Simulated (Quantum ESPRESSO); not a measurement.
# ScS (Fm-3m): potentials for phonons

Wanted: the same phonon run on ScS (Fm-3m) at several levels.

Program: Quantum ESPRESSO 7.5. Level of theory: DFT LDA, scalar-relativistic, plane waves, PseudoDojo norm-conserving pseudopotentials. Results are calculated unless marked as measured.

The database entry behind the starting cell differs from later determinations by our own check (about 0.5 % short, Sc-poor sample), so it need not match the best structure at ambient conditions.

## (1) Set-up

Symmetry: Fm-3m, No. 225, cubic system. The conventional cell has a = 5.166 Å, b = 5.166 Å, c = 5.166 Å, α = 90.00°, β = 90.00°, γ = 90.00°. Nearest to Sc lie 6 S at 2.58 Å. Nearest to S lie 6 Sc at 2.58 Å. Farther neighbours and most contacts between anions are not listed.

## (2) A first look

Before anything dear is run, a loose run with smearing shows whether this is a metal and how far the cell is from rest.

File probe.in:

```
 &control
    calculation='scf',
    prefix='x',
    outdir='./tmp',
    pseudo_dir='./pseudo',
    tprnfor=.true.,
    tstress=.true.,
    verbosity='high',
 /
 &system
    ibrav=0,
    nat=2,
    ntyp=2,
    ecutwfc=78.0,
    occupations='smearing',
    smearing='gaussian',
    degauss=0.01,
 /
 &electrons
    conv_thr=1.0d-07,
    mixing_beta=0.7,
    electron_maxstep=100,
 /
ATOMIC_SPECIES
 Sc     44.9559  Sc.upf
 S      32.0600  S.upf
CELL_PARAMETERS angstrom
     0.000000000    2.583000000    2.583000000
     2.583000000    0.000000000    2.583000000
     2.583000000    2.583000000    0.000000000
ATOMIC_POSITIONS crystal
 Sc     0.500000000   0.500000000   0.500000000
 S      0.000000000   0.000000000   0.000000000
K_POINTS automatic
 6 6 6 0 0 0
```

The run is started by

```console
$ OMP_NUM_THREADS=1 mpirun -n 4 pw.x -nk 4 -in probe.in > probe.out
```

The program printed:

```text
[banners, grids, parts of the stress and lines that vanish by symmetry left out]
Program PWSCF v.7.5
     Message from routine setup:
     using ibrav=0 with symmetry is DISCOURAGED, use correct ibrav instead
[...]
kinetic-energy cutoff     =      78.0000  Ry
     charge density cutoff     =     312.0000  Ry
     scf convergence threshold =      1.0E-07
[...]
Exchange-correlation= SLA  PW   NOGX NOGC
                           (   1   4   0   0   0   0   0)
[...]
48 Sym. Ops., with inversion, found
[...]
(     0          1          0      )
                  (     0          0          1      )
[...]
( -0.0000000  1.0000000  0.0000000 )
                  ( -0.0000000  0.0000000  1.0000000 )
[...]
(     1          0         -1      )
                  (     0          0         -1      )
[...]
(  0.0000000 -1.0000000 -0.0000000 )
[...]
(    -1          1          0      )
                  (     0          1         -1      )
[...]
( -1.0000000  0.0000000 -0.0000000 )
                  ( -0.0000000  1.0000000 -0.0000000 )
[...]
number of k points=    16  Gaussian smearing, width (Ry)=  0.0100
[...]
End of self-consistent calculation
[...]
the Fermi energy is    12.1801 ev
!    total energy              =    -119.15012560 Ry
[...]
convergence has been achieved in   6 iterations
[...]
atom    1 type  1   force =    -0.00000000    0.00000000   -0.00000000
     atom    2 type  2   force =     0.00000000    0.00000000   -0.00000000
[...]
Total force =     0.000000     Total SCF correction =     0.000000
[...]
total   stress  (Ry/bohr**3)                   (kbar)     P=      -43.88
[...]
XML data file, charge density, pseudopotentials, collected wavefunctions

   JOB DONE.
```

Run time: 4.2 s. Hardware: 4 MPI ranks of Arm Neoverse N1, shared host.

Numbers from this step:

| Quantity | Value |
| --- | --- |
| volume per atom | 17.23 Å³ |
| pressure | -4.388 GPa |
| gap on the k-mesh | 0 eV |

No gap opens on this mesh, so smearing is kept; the start stands at -4.4 GPa.

## (3) Relaxation

The relaxation runs at a cutoff a fifth above that of the response, since stress converges more slowly with the basis than frequencies do. Forces and stress are brought to rest with tight thresholds.

File relax.in:

```
 &control
    calculation='vc-relax',
    prefix='x',
    outdir='./tmp',
    pseudo_dir='./pseudo',
    tprnfor=.true.,
    tstress=.true.,
    forc_conv_thr=2.0d-05,
    etot_conv_thr=1.0d-07,
    nstep=40,
 /
 &system
    ibrav=0,
    nat=2,
    ntyp=2,
    ecutwfc=94,
    occupations='smearing',
    smearing='mv',
    degauss=0.02,
 /
 &electrons
    conv_thr=1.0d-11,
    mixing_beta=0.7,
    electron_maxstep=100,
 /
 &ions
 /
 &cell
    press_conv_thr=0.2,
 /
ATOMIC_SPECIES
 Sc     44.9559  Sc.upf
 S      32.0600  S.upf
CELL_PARAMETERS angstrom
     0.000000000    2.583000000    2.583000000
     2.583000000    0.000000000    2.583000000
     2.583000000    2.583000000    0.000000000
ATOMIC_POSITIONS crystal
 Sc     0.500000000   0.500000000   0.500000000
 S      0.000000000   0.000000000   0.000000000
K_POINTS automatic
 10 10 10 0 0 0
```

The run is started by

```console
$ OMP_NUM_THREADS=1 mpirun -n 4 pw.x -nk 4 -in relax.in > relax.out
```

The program printed:

```text
[banners, grids, parts of the stress and lines that vanish by symmetry left out]
[banner, memory and clock lines left out]
Program PWSCF v.7.5

[...]
kinetic-energy cutoff     =      94.0000  Ry
     charge density cutoff     =     376.0000  Ry
     scf convergence threshold =      1.0E-11
[...]
energy convergence thresh.=      1.0E-07
     force convergence thresh. =      2.0E-05
     press convergence thresh. =      2.0E-01
     Exchange-correlation= SLA  PW   NOGX NOGC
                           (   1   4   0   0   0   0   0)
[...]
48 Sym. Ops., with inversion, found
[...]
number of k points=    47  Marzari-Vanderbilt smearing, width (Ry)=  0.0200
[...]
End of self-consistent calculation
[...]
the Fermi energy is    12.2141 ev
!    total energy              =    -119.14895141 Ry
[...]
convergence has been achieved in  10 iterations
[...]
atom    1 type  1   force =    -0.00000000    0.00000000   -0.00000000
     atom    2 type  2   force =     0.00000000   -0.00000000    0.00000000
     Total force =     0.000000     Total SCF correction =     0.000000
[...]
total   stress  (Ry/bohr**3)                   (kbar)     P=      -43.42
[...]
number of bfgs steps    =   0
[...]
CELL_PARAMETERS (angstrom)
[...]
ATOMIC_POSITIONS (crystal)
Sc               0.5000000000        0.5000000000        0.5000000000
S               -0.0000000000        0.0000000000       -0.0000000000
[...]
New effective cutoffs (rho, wfc):  381.32   95.40
[...]
End of self-consistent calculation
[...]
the Fermi energy is    12.5245 ev
!    total energy              =    -119.15006455 Ry
[...]
convergence has been achieved in   7 iterations
[...]
atom    1 type  1   force =     0.00000000    0.00000000    0.00000000
     atom    2 type  2   force =     0.00000000    0.00000000    0.00000000
     Total force =     0.000000     Total SCF correction =     0.000000
[...]
total   stress  (Ry/bohr**3)                   (kbar)     P=      -20.19
[...]
number of bfgs steps    =   1
[...]
CELL_PARAMETERS (angstrom)
[...]
ATOMIC_POSITIONS (crystal)
Sc               0.5000000000        0.5000000000        0.5000000000
S               -0.0000000000        0.0000000000       -0.0000000000
[...]
New effective cutoffs (rho, wfc):  386.16   96.61
[...]
End of self-consistent calculation
[...]
the Fermi energy is    12.7926 ev
!    total energy              =    -119.15034161 Ry
[...]
convergence has been achieved in   9 iterations
[...]
atom    1 type  1   force =    -0.00000000   -0.00000000   -0.00000000
     atom    2 type  2   force =    -0.00000000    0.00000000    0.00000000
     Total force =     0.000000     Total SCF correction =     0.000000
[...]
total   stress  (Ry/bohr**3)                   (kbar)     P=        1.43
[...]
number of bfgs steps    =   2
[...]
CELL_PARAMETERS (angstrom)
[...]
ATOMIC_POSITIONS (crystal)
[...]
New effective cutoffs (rho, wfc):  385.84   96.53
[...]
End of self-consistent calculation
[...]
the Fermi energy is    12.7750 ev
!    total energy              =    -119.15034291 Ry
[...]
convergence has been achieved in   7 iterations
[...]
atom    1 type  1   force =     0.00000000    0.00000000   -0.00000000
     atom    2 type  2   force =    -0.00000000   -0.00000000    0.00000000
     Total force =     0.000000     Total SCF correction =     0.000000
[...]
total   stress  (Ry/bohr**3)                   (kbar)     P=       -0.04
[...]
number of bfgs steps    =   3
[...]
small trust_radius: resetting bfgs history
[...]
CELL_PARAMETERS (angstrom)
[...]
ATOMIC_POSITIONS (crystal)
[...]
New effective cutoffs (rho, wfc):  385.85   96.53
[...]
End of self-consistent calculation
[...]
the Fermi energy is    12.7753 ev
!    total energy              =    -119.15034292 Ry
[...]
convergence has been achieved in   3 iterations
[...]
atom    1 type  1   force =     0.00000000    0.00000000   -0.00000000
     atom    2 type  2   force =     0.00000000    0.00000000   -0.00000000
     Total force =     0.000000     Total SCF correction =     0.000000
[...]
total   stress  (Ry/bohr**3)                   (kbar)     P=       -0.02
[...]
bfgs converged in   5 scf cycles and   4 bfgs steps
[...]
End of BFGS Geometry Optimization
     Final enthalpy           =    -119.1503429153 Ry
     File ./tmp/x.bfgs deleted, as requested
[...]
CELL_PARAMETERS (angstrom)
[...]
ATOMIC_POSITIONS (crystal)
Sc               0.5000000000        0.5000000000        0.5000000000
S               -0.0000000000        0.0000000000       -0.0000000000
[...]
Final scf calculation at the relaxed structure.
[...]
kinetic-energy cutoff     =      94.0000  Ry
     charge density cutoff     =     376.0000  Ry
     scf convergence threshold =      1.0E-13
[...]
press convergence thresh. =      2.0E-01
     Exchange-correlation= SLA  PW   NOGX NOGC
                           (   1   4   0   0   0   0   0)
[...]
48 Sym. Ops., with inversion, found
[...]
number of k points=    47  Marzari-Vanderbilt smearing, width (Ry)=  0.0200
[...]
c_bands:  1 eigenvalues not converged
     c_bands:  1 eigenvalues not converged
     c_bands:  1 eigenvalues not converged
     c_bands:  2 eigenvalues not converged
[...]
End of self-consistent calculation
[...]
the Fermi energy is    12.7753 ev
!    total energy              =    -119.15034121 Ry
[...]
convergence has been achieved in  11 iterations
[...]
atom    1 type  1   force =     0.00000000    0.00000000    0.00000000
     atom    2 type  2   force =    -0.00000000   -0.00000000    0.00000000
     Total force =     0.000000     Total SCF correction =     0.000000
[...]
total   stress  (Ry/bohr**3)                   (kbar)     P=       -0.02
[...]
XML data file, charge density, pseudopotentials, collected wavefunctions
```

Run time: 1.9 min. Hardware: 4 MPI ranks; 7.7 min of CPU time.

Relaxation path:

```csv
step,energy less that of the first step (eV),largest force (eV/Å),pressure (GPa),volume (Å³)
1,0.0000,0.0000,-4.34,34.47
2,-0.0151,0.0000,-2.02,33.71
3,-0.0189,0.0000,0.14,33.08
4,-0.0189,0.0000,0.00,33.12
5,-0.0189,0.0000,0.00,33.12
6,-0.0189,0.0000,0.00,33.12
```

```csv
"conventional cell, symmetrised",before,after,change
a (Å),5.166,5.098,-1.3 %
b (Å),5.166,5.098,-1.3 %
c (Å),5.166,5.098,-1.3 %
volume (Å³/atom),17.23,16.56,-3.9 %
```

The relaxed structure:

```
Sc S
1.0
     0.00000    2.54886    2.54886
     2.54886    0.00000    2.54886
     2.54886    2.54886    0.00000
Sc S
1 1
Direct
  0.50000 0.50000 0.50000
  0.00000 0.00000 0.00000
```

The last row of the table of steps is pw.x's closing run on a basis chosen anew for the final cell, so its energy can jump.

This step gave:

```
volume per atom : 16.56 Å³
pressure        : -0.002 GPa
```

The volume changes by -3.9 % from the cell with which this run began.

## (4) Self-consistent run for the response

Perturbation theory inherits every error of the wavefunctions, so the threshold is set near the limit of the arithmetic. Smearing stays on, as the first look found no gap above 0.3 eV.

File scf.in:

```
 &control
    calculation='scf',
    prefix='x',
    outdir='./tmp',
    pseudo_dir='./pseudo',
    tprnfor=.true.,
    tstress=.true.,
 /
 &system
    ibrav=0,
    nat=2,
    ntyp=2,
    ecutwfc=78.0,
    occupations='smearing',
    smearing='mv',
    degauss=0.02,
 /
 &electrons
    conv_thr=1.0d-12,
    mixing_beta=0.7,
    electron_maxstep=100,
 /
ATOMIC_SPECIES
 Sc     44.9559  Sc.upf
 S      32.0600  S.upf
CELL_PARAMETERS angstrom
     0.000000000    2.548858736    2.548858736
     2.548858736    0.000000000    2.548858736
     2.548858736    2.548858736    0.000000000
ATOMIC_POSITIONS crystal
 Sc     0.500000000   0.500000000   0.500000000
 S      0.000000000   0.000000000   0.000000000
K_POINTS automatic
 10 10 10 0 0 0
```

The run is started by

```console
$ OMP_NUM_THREADS=1 mpirun -n 4 pw.x -nk 4 -in scf.in > scf.out
```

The program printed:

```text
[banners, grids, parts of the stress and lines that vanish by symmetry left out]
[banner, memory and clock lines left out]
Program PWSCF v.7.5

[...]
kinetic-energy cutoff     =      78.0000  Ry
     charge density cutoff     =     312.0000  Ry
     scf convergence threshold =      1.0E-12
[...]
Exchange-correlation= SLA  PW   NOGX NOGC
                           (   1   4   0   0   0   0   0)
[...]
48 Sym. Ops., with inversion, found
[...]
number of k points=    47  Marzari-Vanderbilt smearing, width (Ry)=  0.0200
[...]
End of self-consistent calculation
[...]
the Fermi energy is    12.7753 ev
!    total energy              =    -119.15031073 Ry
[...]
convergence has been achieved in  10 iterations
[...]
atom    1 type  1   force =     0.00000000    0.00000000    0.00000000
     atom    2 type  2   force =     0.00000000    0.00000000    0.00000000
     Total force =     0.000000     Total SCF correction =     0.000000
[...]
total   stress  (Ry/bohr**3)                   (kbar)     P=       -0.29
[...]
XML data file, charge density, pseudopotentials, collected wavefunctions
```

Elapsed: 14 s, on 4 MPI ranks.

Read from the output:

| Quantity | Value |
| --- | --- |
| pressure | -0.02900 GPa |

The cell stands at -0.029 GPa, close enough for phonons.

## (5) Zone-centre response

At q = 0 one unit cell holds all displacements; symmetry groups them into irreducible representations that are solved one by one. With smeared occupations no response to a homogeneous field can be asked.

File ph.in:

```
phonons
 &inputph
    prefix='x',
    outdir='./tmp',
    fildyn='g.dyn',
    tr2_ph=1.0d-18,
    alpha_mix(1)=0.4,
    nmix_ph=8,
 /
0.000000000000 0.000000000000 0.000000000000
```

The run is started by

```console
$ OMP_NUM_THREADS=1 mpirun -n 4 ph.x -nk 4 -in ph.in > ph.out
```

The program printed:

```text
[banners, grids, parts of the stress and lines that vanish by symmetry left out]
[banner, memory and clock lines left out]
Program PHONON v.7.5

     ./tmp/x.save/

     IMPORTANT: XC functional enforced from input :
     Exchange-correlation= PW
                           (   1   4   0   0   0   0   0)
     Any further DFT definition will be discarded
     Please, verify this is what you really want

     G-vector sticks info

     Reading collected, re-writing distributed wavefunctions in ./tmp/

     Number and degeneracy of irreps per q-point
       N         xq(1)         xq(2)         xq(3)   N irreps
       1   0.000000000   0.000000000   0.000000000       2
        3   3

     Calculation of q =    0.0000000   0.0000000   0.0000000

Possibly too few bands at point    1   0.00000   0.00000   0.00000

Possibly too few bands at point    2   0.07071   0.07071  -0.07071

     phonons

     bravais-lattice index     =            0
     lattice parameter (alat)  =       6.8118  a.u.
     unit-cell volume          =     223.4930 (a.u.)^3
     number of atoms/cell      =            2
     number of atomic types    =            2
     kinetic-energy cut-off    =      78.0000  Ry
     charge density cut-off    =     312.0000  Ry
     convergence threshold     =      1.0E-18
     beta                      =       0.4000
     number of iterations used =            8
     Exchange-correlation= PW
                           (   1   4   0   0   0   0   0)

     celldm(1)=    6.81176  celldm(2)=    0.00000  celldm(3)=    0.00000
     celldm(4)=    0.00000  celldm(5)=    0.00000  celldm(6)=    0.00000

     crystal axes: (cart. coord. in units of alat)
               a(1) = (  0.0000  0.7071  0.7071 )
               a(2) = (  0.7071  0.0000  0.7071 )
               a(3) = (  0.7071  0.7071  0.0000 )

     reciprocal axes: (cart. coord. in units 2 pi/alat)
               b(1) = ( -0.7071  0.7071  0.7071 )
               b(2) = (  0.7071 -0.7071  0.7071 )
               b(3) = (  0.7071  0.7071 -0.7071 )

     Atoms inside the unit cell:

     Cartesian axes

     site n.  atom      mass           positions (alat units)
        1  Sc     44.9559   tau(    1) = (    0.70711    0.70711    0.70711  )
        2  S      32.0600   tau(    2) = (    0.00000    0.00000    0.00000  )

     Computing dynamical matrix for
                    q = (   0.0000000   0.0000000   0.0000000 )

     49 Sym.Ops. (with q -> -q+G )

     G cutoff =  366.7027  (  20827 G-vectors)     FFT grid: ( 40, 40, 40)

     number of k points=    47  Marzari-Vanderbilt smearing, width (Ry)=  0.0200
                       cart. coord. in units 2pi/alat
        k(    1) = (   0.0000000   0.0000000   0.0000000), wk =   0.0020000
        k(    2) = (   0.0707107   0.0707107  -0.0707107), wk =   0.0160000
        k(    3) = (   0.1414214   0.1414214  -0.1414214), wk =   0.0160000
        [... further k-points left out ...]

     PseudoPot. # 1 for Sc read from file:
     ./pseudo/Sc.upf
     Pseudo is Norm-conserving + core correction, Zval = 11.0
     Using radial grid of 1622 points,  6 beta functions with:
                l(1) =   0
                l(2) =   0
                l(3) =   1
                l(4) =   1
                l(5) =   2
                l(6) =   2

     PseudoPot. # 2 for S  read from file:
     ./pseudo/S.upf
     Pseudo is Norm-conserving + core correction, Zval =  6.0
     Using radial grid of 1132 points,  6 beta functions with:
                l(1) =   0
                l(2) =   0
                l(3) =   1
                l(4) =   1
                l(5) =   2
                l(6) =   2

     Mode symmetry, O_h (m-3m)  point group:

     Atomic displacements:
     There are    2 irreducible representations

     Representation     1      3 modes -  To be done

     Representation     2      3 modes -  To be done

     Alpha used in Ewald sum =   2.8000

     Representation #   1 modes #   1   2   3

     Self-consistent Calculation
      iter #   1   av.it.:   6.8
      thresh= 1.000E-02 alpha_mix =  0.400 |ddv_scf|^2 =  1.817E-07
      iter #   2   av.it.:  13.4
      thresh= 4.262E-05 alpha_mix =  0.400 |ddv_scf|^2 =  1.141E-08
      iter #   3   av.it.:  13.5
      thresh= 1.068E-05 alpha_mix =  0.400 |ddv_scf|^2 =  6.426E-10
      iter #   4   av.it.:  14.0
      thresh= 2.535E-06 alpha_mix =  0.400 |ddv_scf|^2 =  1.434E-11
      iter #   5   av.it.:  14.2
      thresh= 3.787E-07 alpha_mix =  0.400 |ddv_scf|^2 =  3.250E-13
      iter #   6   av.it.:  14.3
      thresh= 5.701E-08 alpha_mix =  0.400 |ddv_scf|^2 =  2.688E-14
      iter #   7   av.it.:  14.6
      thresh= 1.640E-08 alpha_mix =  0.400 |ddv_scf|^2 =  7.354E-16
      iter #   8   av.it.:  14.7
      thresh= 2.712E-09 alpha_mix =  0.400 |ddv_scf|^2 =  1.072E-18
      iter #   9   av.it.:  14.1
      thresh= 1.035E-10 alpha_mix =  0.400 |ddv_scf|^2 =  3.013E-19

     End of self-consistent calculation

     Convergence has been achieved

     Representation #   2 modes #   4   5   6

     Self-consistent Calculation
      iter #   1   av.it.:   8.8
      thresh= 1.000E-02 alpha_mix =  0.400 |ddv_scf|^2 =  2.092E-06
      iter #   2   av.it.:  14.0
      thresh= 1.446E-04 alpha_mix =  0.400 |ddv_scf|^2 =  9.409E-08
      iter #   3   av.it.:  14.0
      thresh= 3.067E-05 alpha_mix =  0.400 |ddv_scf|^2 =  2.809E-09
      iter #   4   av.it.:  14.8
      thresh= 5.300E-06 alpha_mix =  0.400 |ddv_scf|^2 =  1.229E-10
      iter #   5   av.it.:  15.0
      thresh= 1.109E-06 alpha_mix =  0.400 |ddv_scf|^2 =  3.887E-12
      iter #   6   av.it.:  14.8
      thresh= 1.972E-07 alpha_mix =  0.400 |ddv_scf|^2 =  2.165E-13
      iter #   7   av.it.:  15.3
      thresh= 4.653E-08 alpha_mix =  0.400 |ddv_scf|^2 =  1.937E-15
      iter #   8   av.it.:  14.5
      thresh= 4.401E-09 alpha_mix =  0.400 |ddv_scf|^2 =  1.861E-18
      iter #   9   av.it.:  14.9
      thresh= 1.364E-10 alpha_mix =  0.400 |ddv_scf|^2 =  1.800E-19

     End of self-consistent calculation

     Convergence has been achieved

     Number of q in the star =    1
     List of q in the star:
          1   0.000000000   0.000000000   0.000000000

     Diagonalizing the dynamical matrix

     q = (    0.000000000   0.000000000   0.000000000 )

 **************************************************************************
     freq (    1) =       0.033003 [THz] =       1.100867 [cm-1]
     freq (    2) =       0.033003 [THz] =       1.100867 [cm-1]
     freq (    3) =       0.033003 [THz] =       1.100867 [cm-1]
     freq (    4) =      10.072101 [THz] =     335.969131 [cm-1]
     freq (    5) =      10.072101 [THz] =     335.969131 [cm-1]
     freq (    6) =      10.072101 [THz] =     335.969131 [cm-1]
 **************************************************************************

     Mode symmetry, O_h (m-3m)  point group:

     freq (   1-   3) =          1.1  [cm-1]   --> T_1u G_15  G_4- I
     freq (   4-   6) =        336.0  [cm-1]   --> T_1u G_15  G_4- I
```

It took 3.4 min on 4 MPI ranks; 14 min of CPU time.

Numbers from this step:

| Quantity | Value |
| --- | --- |
| largest acoustic frequency at the zone centre before the sum rule | 1.1 cm⁻¹ |
| highest optical zone-centre mode (no LO-TO term) | 336.0 cm⁻¹ |
| lowest optical zone-centre mode | 336.0 cm⁻¹ |

The acoustic modes at Γ come out as far as 1.1 cm⁻¹ from zero, where they should vanish, a small numerical error.

(Part 1 of 2 ends here.)

[Host names and launcher messages were left out of these logs when they were recorded.]

[Logs are printed without paths, hosts, clocks, repeated set-up lines and the standing remarks that a program may print on its own settings, such as how far it seeks lower states.]

[Hosts, paths, dates, database ids (printed as entryN), source tags and the programs' standing remarks are cut or masked in the printed files.]
